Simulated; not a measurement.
# GeP (F-43m): Grüneisen parameters

Wanted: mode Grüneisen parameters of GeP (F-43m).

Main program and level: unnamed code; DFT PBEsol, scalar-relativistic, plane waves, PAW; PAW set soft_1.

This is a report of a sequence of runs, with most program output left out.

## (1) Set-up

It takes space group F-43m (No. 216, cubic). The conventional cell has a = 5.609 Å, b = 5.609 Å, c = 5.609 Å, α = 90.00°, β = 90.00°, γ = 90.00°. Nearest to Ge lie 4 P at 2.43 Å. Nearest to P lie 4 Ge at 2.43 Å. Farther neighbours are not listed.

## (2) Response at finite wavevector

The cell comes from relaxations at this level that are not shown. Stability and thermal properties need the whole zone. Linear response on a 4×4×4 q mesh gives force constants as far as a supercell of that size would.

The input, input.yaml:

```yaml
crystal:
  lattice:
    - [0.0, 2.8042819931, 2.8042819931]
    - [2.8042819931, 0.0, 2.8042819931]
    - [2.8042819931, 2.8042819931, 0.0]
  atoms:
    - { symbol: Ge, position: [0.0, 0.0, 0.0] }
    - { symbol: P, position: [0.75, 0.75, 0.75] }
kpoints:
  mp_grid: { grid: [12, 12, 12] }
hamiltonian:
  xc: pbesol
  pseudopotentials: { kind: paw, paw: { folder: soft_1 }, xc_functional: pbe }
scf:
  occupations: { method: methfessel_paxton, width: 0.2 }
output:
  eigenvalues: true
phonons:
  method: dfpt
  qmesh: [4, 4, 4]
  temperatures: { t_max: 1000, t_step: 50 }
  qpath:
    path:
      - [[0.0, 0.0, 0.0], [-0.5, -0.5, 0.0], [-0.375, -0.375, 0.25]]
      - [[-0.375, 0.0, 0.375], [0.0, 0.0, 0.0], [0.0, 0.0, 0.5], [-0.5, -0.25, 0.25], [-0.5, -0.5, 0.0]]
    npoints: 10
```

The run is started by

```bash
$ dft run input.yaml --threads 4 --pin off --max-ram 10240MiB --backend cpu --events-out ev --progress --plain --runs-dir out
```

Run time: 3.3 min. Hardware: 4 threads of Arm Neoverse V2, shared host; peak memory 2.5 GiB.

Numbers from this step:

| Property | Result |
| --- | --- |
| volume per atom | 22.05 Å³ |
| gap on the k-mesh | 0 eV |
| sum-rule residual before enforcement | 1.18e-5 eV/Å² |
| lowest frequency on the path | -122.7 cm⁻¹ |
| point group | -43m |
| highest frequency on the path or at a solved wavevector | 264.1 cm⁻¹ |
| highest optical mode at the zone centre (no LO-TO term) | 245.9 cm⁻¹ |
| lowest optical zone-centre mode | 245.9 cm⁻¹ |
| lowest mode on the q mesh (acoustic modes at Γ apart) | -121.1 cm⁻¹ |

Frequencies (cm⁻¹) solved at each irreducible wavevector; negative means imaginary. Frequencies by wavevector, by row:

```
q in reciprocal lattice units  star  mode 1  mode 2  mode 3  mode 4  mode 5  mode 6
                        0 0 0     1       0       0       0   245.9   245.9   245.9
                     0 0 0.25     8  -115.5   -39.9   -39.9   202.6   259.1   259.1
                     0 0 -0.5     4   -21.5   -21.5   122.2   128.1     262     262
                  0 0.25 0.25     6   -87.6   -62.9   -62.9   149.8   261.4   261.4
                  0 0.25 -0.5    24  -100.3   -55.6    79.5   141.7     190   234.1
                 0 0.25 -0.25    12  -121.1     -67   -45.9   162.1   186.3   251.1
                  0 -0.5 -0.5     3    46.7    46.7   132.3   159.3   232.5   232.5
              0.25 -0.5 -0.25     6  -120.2   -83.4      69   146.3     163   187.6
```

Symmetry leaves 8 wavevectors to solve. The lowest mode among them, the acoustic zeros apart, lies at q = (0, 0.25, -0.25) and is imaginary, 121.1i cm⁻¹, so the energy falls along it.

## (3) Relaxing at another volume, volume ratio 0.97

The volume is scaled by 0.97 and held; symmetry leaves nothing to relax, so this is a single point. The modes can then be followed against volume.

input.yaml, the sections that differ from step 2:

```yaml
crystal:
  lattice:
    - [0.0, 2.7759539756, 2.7759539756]
    - [2.7759539756, 0.0, 2.7759539756]
    - [2.7759539756, 2.7759539756, 0.0]
  atoms:
    - { symbol: Ge, position: [0.0, 0.0, 0.0] }
    - { symbol: P, position: [0.75, 0.75, 0.75] }
output:
  forces: true
  stress: true
  eigenvalues: true
# kpoints, hamiltonian, scf: as in step 2
# phonons: removed
```

Elapsed: 1.1 s, on 4 threads; peak memory 0.35 GiB; 3.9 s of CPU time.

Numbers from this step:

```
pressure        : 1.497 GPa
volume per atom : 21.39 Å³
```

The run ends at a pressure of 1.50 GPa.

## (4) Phonons at the other volume, volume ratio 0.97

The phonons are repeated at this volume on the same k and q meshes.

input.yaml, as its differences from that of step 3:

```diff
@@ -16,4 +16,11 @@
 output:
-  forces: true
-  stress: true
   eigenvalues: true
+phonons:
+  method: dfpt
+  qmesh: [4, 4, 4]
+  temperatures: { t_max: 1000, t_step: 50 }
+  qpath:
+    path:
+      - [[0.0, 0.0, 0.0], [-0.5, -0.5, 0.0], [-0.375, -0.375, 0.25]]
+      - [[-0.375, 0.0, 0.375], [0.0, 0.0, 0.0], [0.0, 0.0, 0.5], [-0.5, -0.25, 0.25], [-0.5, -0.5, 0.0]]
+    npoints: 10
```

The job ended after 3.2 min (4 threads; peak memory 2.4 GiB).

This step gave:

| Property | Result |
| --- | --- |
| sum-rule residual before enforcement | 8.30e-6 eV/Å² |
| lowest frequency on the path | -126.0 cm⁻¹ |
| highest frequency on the path or at a solved wavevector | 276 cm⁻¹ |
| highest optical mode at the zone centre (no LO-TO term) | 261.2 cm⁻¹ |
| lowest optical zone-centre mode | 261.2 cm⁻¹ |
| lowest mode on the q mesh (acoustic modes at Γ apart) | -126.0 cm⁻¹ |

Frequencies (cm⁻¹) solved at each irreducible wavevector; negative means imaginary. Frequencies by wavevector, by row:

```
q in reciprocal lattice units  star  mode 1  mode 2  mode 3  mode 4  mode 5  mode 6
                        0 0 0     1       0       0       0   261.2   261.2   261.2
                     0 0 0.25     8  -111.3   -44.9   -44.9   211.8   272.1   272.1
                     0 0 -0.5     4   -32.3   -32.3   129.6   151.2   275.4   275.4
                  0 0.25 0.25     6   -67.7   -67.7   -63.3     167   273.9   273.9
                  0 0.25 -0.5    24    -103   -61.4   103.5     155   202.3   248.9
                 0 0.25 -0.25    12  -115.8   -72.7   -19.7   175.9   197.5   263.7
                  0 -0.5 -0.5     3    34.9    34.9   146.5   181.3   249.3   249.3
              0.25 -0.5 -0.25     6    -126   -86.8   100.4     163   166.7   206.6
```

The highest optical mode at the zone centre (no LO-TO term) is 261.2 cm⁻¹, +15.3 cm⁻¹ against the base run.

## (5) Relaxing at another volume, volume ratio 1.03

The volume is scaled by 1.03 and held; symmetry leaves nothing to relax, so this is a single point. The modes can then be followed against volume.

input.yaml, the sections that differ from step 4:

```yaml
crystal:
  lattice:
    - [0.0, 2.8320489672, 2.8320489672]
    - [2.8320489672, 0.0, 2.8320489672]
    - [2.8320489672, 2.8320489672, 0.0]
  atoms:
    - { symbol: Ge, position: [0.0, 0.0, 0.0] }
    - { symbol: P, position: [0.75, 0.75, 0.75] }
output:
  forces: true
  stress: true
  eigenvalues: true
# kpoints, hamiltonian, scf: as in step 4
# phonons: removed
```

Elapsed: 1.2 s, on 4 threads; peak memory 0.36 GiB.

Numbers from this step:

* pressure: -1.257 GPa
* volume per atom: 22.71 Å³

The run ends at a pressure of -1.26 GPa.

## (6) Phonons at the other volume, volume ratio 1.03

input.yaml, as its differences from that of step 5:

```diff
@@ -16,4 +16,11 @@
 output:
-  forces: true
-  stress: true
   eigenvalues: true
+phonons:
+  method: dfpt
+  qmesh: [4, 4, 4]
+  temperatures: { t_max: 1000, t_step: 50 }
+  qpath:
+    path:
+      - [[0.0, 0.0, 0.0], [-0.5, -0.5, 0.0], [-0.375, -0.375, 0.25]]
+      - [[-0.375, 0.0, 0.375], [0.0, 0.0, 0.0], [0.0, 0.0, 0.5], [-0.5, -0.25, 0.25], [-0.5, -0.5, 0.0]]
+    npoints: 10
```

It took 3.3 min on 4 threads; peak memory 2.6 GiB; 13 min of CPU time.

This step gave:

```yaml
sum_rule_residual_before_enforcement: 1.46e-5 eV/Å²
lowest_frequency_on_the_path: -126.3 cm⁻¹
highest_frequency_on_the_path_or_at_a_solved_wavevector: 254.7 cm⁻¹
highest_optical_mode_at_the_zone_centre_no_lo_to_term: 235.7 cm⁻¹
lowest_optical_zone_centre_mode: 235.7 cm⁻¹
lowest_mode_on_the_q_mesh_acoustic_modes_at_gamma_apart: -123 cm⁻¹
```

Frequencies (cm⁻¹) solved at each irreducible wavevector; negative means imaginary. Frequencies by wavevector, by row:

```
q in reciprocal lattice units  star  mode 1  mode 2  mode 3  mode 4  mode 5  mode 6
                        0 0 0     1       0       0       0   235.7   235.7   235.7
                     0 0 0.25     8  -112.2   -33.6   -33.6   197.7   249.2   249.2
                     0 0 -0.5     4    11.4    11.4    95.6   129.4   249.7   249.7
                  0 0.25 0.25     6   -97.2   -57.6   -57.6   141.6   251.1   251.1
                  0 0.25 -0.5    24   -95.6   -48.1    54.7   135.1     181   221.8
                 0 0.25 -0.25    12    -123   -59.6   -51.7     153   179.4   240.6
                  0 -0.5 -0.5     3      56      56     123   139.1   216.3   216.3
              0.25 -0.5 -0.25     6  -110.2   -77.7    34.3   134.9   160.5   172.3
```

The highest optical mode at the zone centre (no LO-TO term) is 235.7 cm⁻¹, -10.2 cm⁻¹ against the base run.

## (7) Grüneisen parameters

The Grüneisen parameter of a mode is minus the logarithmic change of its frequency with volume, −d ln ω / d ln V; weighted by heat capacity it gives the expansion.

Numbers from this step:

* bulk modulus: 45.9 GPa

Phonon branches along the path, in cm⁻¹:

```
    point  branch 1  branch 2  branch 3  branch 4  branch 5  branch 6
        Γ         0         0         0       246       246       246
  halfway       -88       -63       -63       150       261       261
        X        47        47       132       159       232       232
  halfway       -18        -7       135       140       202       228
        U       -70       -68       -19       145       160       227
jump to K       -70       -68       -19       145       160       227
  halfway      -108       -72       -35       200       218       256
        Γ         0         0         0       246       246       246
  halfway      -116       -40       -40       203       259       259
        L       -22       -22       122       128       262       262
  halfway       -95       -74        53       134       195       230
        W      -120       -83        69       146       163       188
  halfway       -63       -43       123       144       191       210
        X        47        47       132       159       232       232
```

The same for volume x 0.97:

```
point  branch 1  branch 2  branch 3  branch 4  branch 5  branch 6
    Γ         0         0         0       261       261       261
    X        35        35       146       181       249       249
    U       -77       -75        70       156       175       242
    K       -77       -75        70       156       175       242
    Γ         0         0         0       261       261       261
    L       -32       -32       130       151       275       275
    W      -126       -87       100       163       167       207
    X        35        35       146       181       249       249
```

The same for volume x 1.03:

```
point  branch 1  branch 2  branch 3  branch 4  branch 5  branch 6
    Γ         0         0         0       236       236       236
    X        56        56       123       139       216       216
    U       -65       -59       -57       135       152       214
    K       -65       -59       -57       135       152       214
    Γ         0         0         0       236       236       236
    L        11        11        96       129       250       250
    W      -110       -78        34       135       160       172
    X        56        56       123       139       216       216
```

## (8) Summary of results

| Item | Value |
| --- | --- |
| bulk modulus | 45.9 GPa |

In words: No expansion is given, because modes are imaginary at one volume or more. The highest optical mode at Γ goes from 261 to 236 cm⁻¹ as the cell grows, a Grüneisen parameter of 1.71. Branches are matched by rank, so values near crossings are rough. Where the functional closes the gap at Γ, the partly filled states at that one point of a Γ-centred mesh soften the zone-centre modes by up to a few per cent. With no gap, or one that is small against the smearing, the frequencies hang on the k mesh and the smearing, most of all near Kohn anomalies. The phonon runs are without spin polarisation, although the cell has an odd electron count. The PAW files were made for PBE and serve the other functionals too.

[Logs are printed without paths, hosts, clocks, repeated set-up lines and the standing remarks that a program may print on its own settings, such as how far it seeks lower states.]

[Hosts, paths, dates, database ids (printed as entryN), source tags and the programs' standing remarks are cut or masked in the printed files.]
